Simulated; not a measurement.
# Debugging a many-body input for WS2 (Tungstenite)

What is wrong with this input for WS2 (Tungstenite)?

Calculated with an electronic-structure code; G0W0 on PBE, plane waves, PAW.

The database entry behind the starting cell differs from later determinations by our own check (an axis about 1.4 % long against later determinations), so it need not match the best structure at ambient conditions.

## Step 1: Starting point

Symmetry: P6_3/mmc, No. 194, hexagonal system. Conventional cell: a = 3.180 Å, b = 3.180 Å, c = 12.500 Å, α = 90.00°, β = 90.00°, γ = 120.00°. Nearest to W lie 6 S at 2.41 Å. S has 3 W at 2.41 Å nearest. Farther neighbours and most contacts between anions are not listed.

The cell and positions come from the Crystallography Open Database and are kept as given unless a step says otherwise. Spin-orbit coupling is left out unless a step names it. The default PAW set here is soft_2. Its files were made with PBE.

## Step 2: First try

Input file input.yaml:

```yaml
crystal:
  lattice:
    - [3.18, 0.0, 0.0]
    - [-1.59, 2.753960784, 0.0]
    - [0.0, 0.0, 12.5]
  atoms:
    - { symbol: W, position: [0.3333333333, 0.6666666667, 0.25] }
    - { symbol: W, position: [0.6666666667, 0.3333333333, 0.75] }
    - { symbol: S, position: [0.3333333333, 0.6666666667, 0.625] }
    - { symbol: S, position: [0.6666666667, 0.3333333333, 0.125] }
    - { symbol: S, position: [0.3333333333, 0.6666666667, 0.875] }
    - { symbol: S, position: [0.6666666667, 0.3333333333, 0.375] }
kpoints:
  mp_grid: { grid: [6, 6, 2] }
hamiltonian:
  xc: pbe
scf:
  occupations: { method: fixed }
gw:
  n_empty_bands: 177
  ecut_chi: 10
  qp_bands: [v2, c2]
  qp_kpoints: band_edges
  screening: { model: contour_deformation }
```

Run with:

```console
dft run input.yaml --threads 3 --pin off --max-ram 64512MiB --backend cuda --events-out ev --progress --plain --runs-dir out --devices 1 --max-vram 24GiB  # rebuilt from the run's record
```

Numbers of over 12 decimals in the logs are rounded to 6 here.

The log of the run:

```text
GPUs: using 1 of 1 available (devices: 1).
Engine: dft, x86_64-unknown-linux-gnu
Pseudopotentials: kind: paw
Pseudopotential: W, paw, valence charge 14, recommended cutoff 420 eV (normal), W.paw
Pseudopotential: S, paw, valence charge 6, recommended cutoff 420 eV (normal), S.paw
Functional definition: PBE
  parameter kappa = 0.804
  parameter beta = 0.066725
  exchange = pbe_x(kappa = kappa, mu = beta*pi^2/3)
  correlation = pbe_c(beta = beta)
device memory: the entry about to start is reckoned to put 1.1 GiB on a device that reports 69.8 GiB free (of which the cap on the GPU budget leaves the run 24.0 GiB)
GPU FFT provider: cuFFT
GPU libraries: cuBLAS 13.8.2, cuFFT 12.4.0, cuSOLVER 12.3.4
Crystal: 6 atoms, lattice volume = 109.470 Å³
Basis set: ecut = 420 eV, 2129 PW (Γ)
Bands: 32, of which v1, the nominal top of the filled ones, is band 26 counted from 1 (25 counted from 0)
Symmetry: 24 space group operations
Space group: P63/mmc (ITA 194), of the structure as read, at distance tolerance 4.8e-5 Å
k-points: 14 of 72
Non-local potential: W, projectors of the file, l = 0: 3, l = 1: 2, l = 2: 2, l = 3: 1
Non-local potential: S, projectors of the file, l = 0: 2, l = 1: 2, l = 2: 2
PAW form: soft (Blöchl's): semilocal exchange-correlation on the pseudo side does not see the compensation charge
PAW one-centre angular grid: W, 590 points (default); XC on 64 Gauss nodes
PAW one-centre angular grid: S, 110 points (default); XC on 64 Gauss nodes
Initial density: superposition of atomic densities (neutral atoms: chi_scale 0, normalization atom), corrected by the library's trained network
Initial wavefunctions: pseudopotential atomic-orbital guess
GPU buffer pool allocated for 51840 grid points (all kernels)
GPU transforms: local potential and band sums: pruned to the plane-wave sphere, on 24×24×90
Functional: x = pbe(κ = 0.804, μ = 0.219515), c = pbe(β = 0.066725)
SCF iter   1: F=—  HF=-24382.787099 eV  |F-HF|=—  |Δ(HF+E_count)|=         —  Δρ=5.12e-3  dr2=1.66e-2  ethr=1.77e-3  ⟨swp⟩=5.0  Hψ=1822  notcnv=0  defer=33
preconditioner: auto → Resta (q_TF=auto, 2.410 Å⁻¹)  ε∞=7.5  [insulator: Δε(μ)=1.041 eV  Ē_g=8.375 eV  n_scr=26 (ndim 8)  ℏωp=21.3 eV  f_vac=0.025  ε∞_Penn≈7.5]
SCF iter   2: F=—  HF=-24382.791492 eV  |F-HF|=—  |Δ(HF+E_count)|=   4.39e-3  Δρ=2.73e-3  dr2=2.14e-3  ethr=3.19e-5  ⟨swp⟩=2.1  Hψ=754  notcnv=0  defer=54
SCF iter   3: F=—  HF=-24382.795206 eV  |F-HF|=—  |Δ(HF+E_count)|=   3.71e-3  Δρ=1.19e-3  dr2=4.51e-4  ethr=4.11e-6  ⟨swp⟩=2.1  Hψ=674  notcnv=0  defer=54
SCF iter   4: F=—  HF=-24382.796136 eV  |F-HF|=—  |Δ(HF+E_count)|=   9.30e-4  Δρ=6.56e-5  dr2=5.11e-6  ethr=8.68e-7  ⟨swp⟩=2.0  Hψ=711  notcnv=0  defer=54
SCF iter   5: F=—  HF=-24382.796141 eV  |F-HF|=—  |Δ(HF+E_count)|=   4.87e-6  Δρ=1.33e-5  dr2=1.99e-7  ethr=9.83e-9  ⟨swp⟩=2.0  Hψ=748  notcnv=0  defer=8
SCF iter   6: F=-24382.796141 eV  HF=-24382.796141 eV  |F-HF|=1.17e-8  |Δ(HF+E_count)|=   6.12e-8  Δρ=4.36e-6  dr2=2.76e-8  ethr=1.92e-10  ⟨swp⟩=5.3  Hψ=1391  notcnv=0
SCF 1 converged in 6 iterations: F = -24382.796141 eV  dr2 = 2.76e-8
[...]
device memory: the entry about to start is reckoned to put 1.2 GiB (of the 1.3 GiB reckoned in all, the device holds 0.1 GiB already) on a device that reports 69.7 GiB free (of which the cap on the GPU budget leaves the run 23.9 GiB)
NSCF: frozen V_eff on 14 k-points, pencils in batches of 32, up to order 128
[...]
device memory: the entry about to start is reckoned to put 4.0 GiB on a device that reports 69.8 GiB free (of which the cap on the GPU budget leaves the run 24.0 GiB)
NSCF: frozen V_eff on 14 k-points
G₀W₀ screening: q 1/14
[... further progress lines ...]
SCF converged after 6 iterations
Free energy (F): -24382.796141 eV
Harris-Foulkes:  -24382.796141 eV  (|F-HF|=1.17e-8)
Internal energy: -24382.796141 eV  (E = F + TS)
E sigma→0 (E₀):  -24382.796141 eV
Fermi energy:    11.265030 eV
--- Per-component energies (eV) ---
  E_band       = -395.988630
  E_kinetic    = 1332.635153
  E_local      = -3640.499129  (includes V_loc(G=0)·N_el)
  E_nonlocal   = 114.712486
  E_hartree    = 1448.762133
  E_xc         = -924.384668
  E_vxc        = -830.176343  (∫ρ·V_xc dr)
  E_paw        = -19526.258880  (= ΣΔE_a)
  E_vpaw       = -270.187352  (= ΣTr[D̂ρ^β])
  E_aug_tail   = -0.000119  (compensation charges beyond the density's cutoff)
  E_ewald      = -3187.763116
  E_smearing   = -0.000000  (= −TS)
  E_closure    = 0.000000  (closes the sum)
  Σ components = -24382.796141   (vs F -24382.796141, Δ=0.00e0)
--- Band table (eV; the first three rows and the last of 14) ---
  k-point 0: bands = [... 22 lower, 8.9990, 9.6943, 10.1732, 11.2650, 13.5108, 13.5108, 13.5186, 13.5186, ... 2 higher]
  k-point 1: bands = [... 22 lower, 8.9778, 8.9778, 10.9613, 10.9613, 13.5077, 13.5077, 13.5077, 13.5077, ... 2 higher]
  k-point 2: bands = [... 22 lower, 8.9492, 9.7774, 10.0915, 10.4572, 12.8394, 13.2618, 13.3693, 13.4536, ... 2 higher]
  k-point 13: bands = [... 22 lower, 8.2312, 8.2312, 10.6075, 10.6075, 12.4366, 12.4366, 13.9183, 13.9183, ... 2 higher]
--- G₀W₀: contour deformation, 7 samples at zero and on the imaginary axis and 1 off it, 72 q-points, 177 empty bands' worth ---
  eigenvalues of the whole cell's RPA ε∞ on this k-mesh (on a slab, of 1 + 4πα/V) = 5.8750, 15.3599, 15.3599; static W/v taken at q = 0 is 0.066154
  bands read: the sum over 203 bands ends inside a degenerate multiplet in 7 slots, whose members it reads at an even weight; the widest, k=1: bands 201 to 204 (counted from 1) at 3/4 each
  gw.qp_kpoints: band_edges: 10 of 14 stored k-points solved, in 1 pass; an edge of the gap read off the rows below is read off those points alone
    valence top: of the k-points left out ik 6 came nearest to being solved in a further pass, in band 26 (counted from 1, as in the quasiparticle table): it holds the edge there only if its correction is more favourable than any solved in that band by at least 1.429 eV; those differ by 0.167 eV
    conduction bottom: of the k-points left out ik 4 came nearest to being solved in a further pass, in band 27 (counted from 1, as in the quasiparticle table): it holds the edge there only if its correction is more favourable than any solved in that band by at least 0.638 eV; those differ by 0.306 eV
    ik  band        ε_KS         Σx   Σc(E_QP)       V_xc       Z   E_QP_lin       E_QP  E_QP is
     0    25     10.1732   -18.1777     1.7292   -16.9538  0.7941    10.6749    10.6785  root
     0    26     11.2650   -19.4389     1.3311   -18.7641  0.8063    11.9177    11.9213  root
     0    27     13.5108   -13.7160    -3.3719   -18.3592  0.8064    14.8206    14.7821  root
     0    28     13.5108   -13.7160    -3.3719   -18.3592  0.8064    14.8206    14.7821  root
     1    25     10.9613   -19.1266     1.5427   -18.1682  0.8052    11.5423    11.5456  root
     1    26     10.9613   -19.1266     1.5427   -18.1682  0.8052    11.5423    11.5456  root
     1    27     13.5077   -13.6700    -3.3645   -18.2965  0.8062    14.8076    14.7697  root
     1    28     13.5077   -13.6700    -3.3645   -18.2965  0.8062    14.8076    14.7697  root
     2    25     10.0915   -18.8161     1.8680   -17.5025  0.7950    10.6418    10.6459  root
     2    26     10.4572   -19.1470     1.7016   -18.0356  0.8019    11.0435    11.0474  root
     2    27     12.8394   -13.1925    -3.1634   -17.3746  0.8061    13.8787    13.8581  root
     2    28     13.2618   -14.0692    -3.1705   -18.3794  0.8009    14.4331    14.4014  root
     3    25     10.3907   -19.1675     1.7995   -17.9335  0.8013    10.9524    10.9561  root
     3    26     10.3907   -19.1675     1.7995   -17.9335  0.8013    10.9524    10.9561  root
[...]
12    28     12.4363   -15.7041    -2.9060   -19.8261  0.8053    13.6811    13.6524  root
    13    25     10.6075   -18.8759     1.4484   -18.1348  0.8039    11.3099    11.3148  root
    13    26     10.6075   -18.8759     1.4484   -18.1348  0.8039    11.3099    11.3148  root
    13    27     12.4366   -15.7105    -2.9058   -19.8326  0.8053    13.6817    13.6529  root
    13    28     12.4366   -15.7105    -2.9058   -19.8326  0.8053    13.6817    13.6529  root
```

Wall time 13 s (1 × NVIDIA H100 80GB HBM3 (shared by 3 runs) with 3 threads of AMD EPYC 7R13 (Zen 3), shared host); peak memory 1.2 GiB.

Reading the cycles: dr2 is the Hartree energy of the density residual (eV), the measure of convergence; HF is the Harris–Foulkes estimate of the energy, which meets the free energy F at convergence.

Q: What is the fault?

The run ended normally, though the input holds a fault or crude settings.

The fault: screening cutoff of 10 eV. Nearly all local fields and short-range correlation are left out.

It printed a gap of 1.36 eV, which is an artefact of the settings.

## Step 3: A better input

Now the one-shot GW correction: screening in the RPA, then the self-energy of the levels asked for.

Changes to input.yaml since step 2:

```diff
@@ -19,4 +19,4 @@
 gw:
-  n_empty_bands: 177
-  ecut_chi: 10
+  n_empty_bands: 402
+  ecut_chi: 138
   qp_bands: [v2, c2]
```

The log of the run:

```text
GPUs: using 1 of 1 available (devices: 1).
[...]
GPU FFT provider: cuFFT
GPU libraries: cuBLAS 13.8.2, cuFFT 12.4.0, cuSOLVER 12.3.4
Crystal: 6 atoms, lattice volume = 109.470 Å³
Basis set: ecut = 420 eV, 2129 PW (Γ)
Bands: 32, of which v1, the nominal top of the filled ones, is band 26 counted from 1 (25 counted from 0)
[... 1 set-up line as in the run before ...]
[...]
k-points: 14 of 72
[...]
GPU buffer pool allocated for 51840 grid points (all kernels)
[...]
SCF iter   1: F=—  HF=-24382.787099 eV  |F-HF|=—  |Δ(HF+E_count)|=         —  Δρ=5.12e-3  dr2=1.66e-2  ethr=1.77e-3  ⟨swp⟩=5.0  Hψ=1822  notcnv=0  defer=33
[...]
SCF iter   6: F=-24382.796141 eV  HF=-24382.796141 eV  |F-HF|=1.17e-8  |Δ(HF+E_count)|=   6.12e-8  Δρ=4.36e-6  dr2=2.76e-8  ethr=1.92e-10  ⟨swp⟩=5.3  Hψ=1391  notcnv=0
SCF 1 converged in 6 iterations: F = -24382.796141 eV  dr2 = 2.76e-8
[...]
0    25     10.1732   -18.1777     0.9223   -16.9538  0.7489     9.8701     9.8716  root
     0    26     11.2650   -19.4389     0.4470   -18.7641  0.7529    11.0367    11.0372  root
     0    27     13.5108   -13.7160    -4.3234   -18.3592  0.7550    13.8324    13.8306  root
     0    28     13.5108   -13.7160    -4.3234   -18.3592  0.7550    13.8324    13.8306  root
     1    25     10.9613   -19.1266     0.6913   -18.1682  0.7533    10.6934    10.6942  root
     1    26     10.9613   -19.1266     0.6913   -18.1682  0.7533    10.6934    10.6942  root
     1    27     13.5077   -13.6700    -4.3118   -18.2965  0.7547    13.8240    13.8223  root
     1    28     13.5077   -13.6700    -4.3118   -18.2965  0.7547    13.8240    13.8223  root
[...]
13    25     10.6075   -18.8759     0.4915   -18.1348  0.7562    10.3573    10.3580  root
    13    26     10.6075   -18.8759     0.4915   -18.1348  0.7562    10.3573    10.3580  root
    13    27     12.4366   -15.7105    -3.8789   -19.8326  0.7542    12.6807    12.6798  root
    13    28     12.4366   -15.7105    -3.8789   -19.8326  0.7542    12.6807    12.6798  root
[key lines of the parts left out:]
SCF converged after 6 iterations
Free energy (F): -24382.796141 eV
Fermi energy:    11.265030 eV
```

It took 15 s on 1 × NVIDIA H100 80GB HBM3 (shared by 3 runs) with 3 threads; peak memory 1.7 GiB; 25 s of CPU time.

Numbers from this step:

| Property | Result |
| --- | --- |
| bands summed | 428 |
| RPA ε∞ on this mesh (eigenvalues) | 5.409, 14.00, 14.00 |
| plane waves in the screening matrix | 365 |
| q-points in the mesh | 72 |
| G0W0 gap on the mesh | 1.437 eV |
| k of the valence top | 0, 0, 0 |
| k of the conduction bottom | 0.1667, 0.1667, 0 |
| starting gap on the mesh | 1.047 eV |
| Z at the valence top | 0.7529 |
| Z at the conduction bottom | 0.7641 |
| least direct G0W0 gap on the computed points | 2.218 eV |

The gap on the mesh goes from 1.05 eV to 1.44 eV, a correction of +0.39 eV. Between the two edge states, bare exchange in place of the xc potential would open the gap by 4.64 eV, and correlation takes back 4.25 eV.

## Step 4: Results

```json
{
 "first try": "converged after 13 s",
 "better run": "G0W0 gap on the mesh 1.44 eV (6×6×2 mesh, 402 empty bands, screening to 138 eV)"
}
```

What this shows: The second run differs in: empty bands and screening cutoff (eV). Bands and cutoff are finite, so the gap is not at the basis limit. The miss can reach some tenths of an eV and take either sign; the mesh is an error of its own. The many-body steps are scalar-relativistic: spin-orbit coupling is not in them.

[Paths, hosts, dates, memory and timing lines, banners, echoed tables and standing remarks are left out of the program output.]

[Logs are printed without paths, hosts, clocks, repeated set-up lines and the standing remarks that a program may print on its own settings, such as how far it seeks lower states.]

[Runs of the session that timed out or met a known fault of the program may be left out.]

[Cells called generated may have been cut or substituted from an entry of the Crystallography Open Database or the Materials Project.]

[Hosts, paths, dates, database ids (printed as entryN), source tags and the programs' standing remarks are cut or masked in the printed files.]
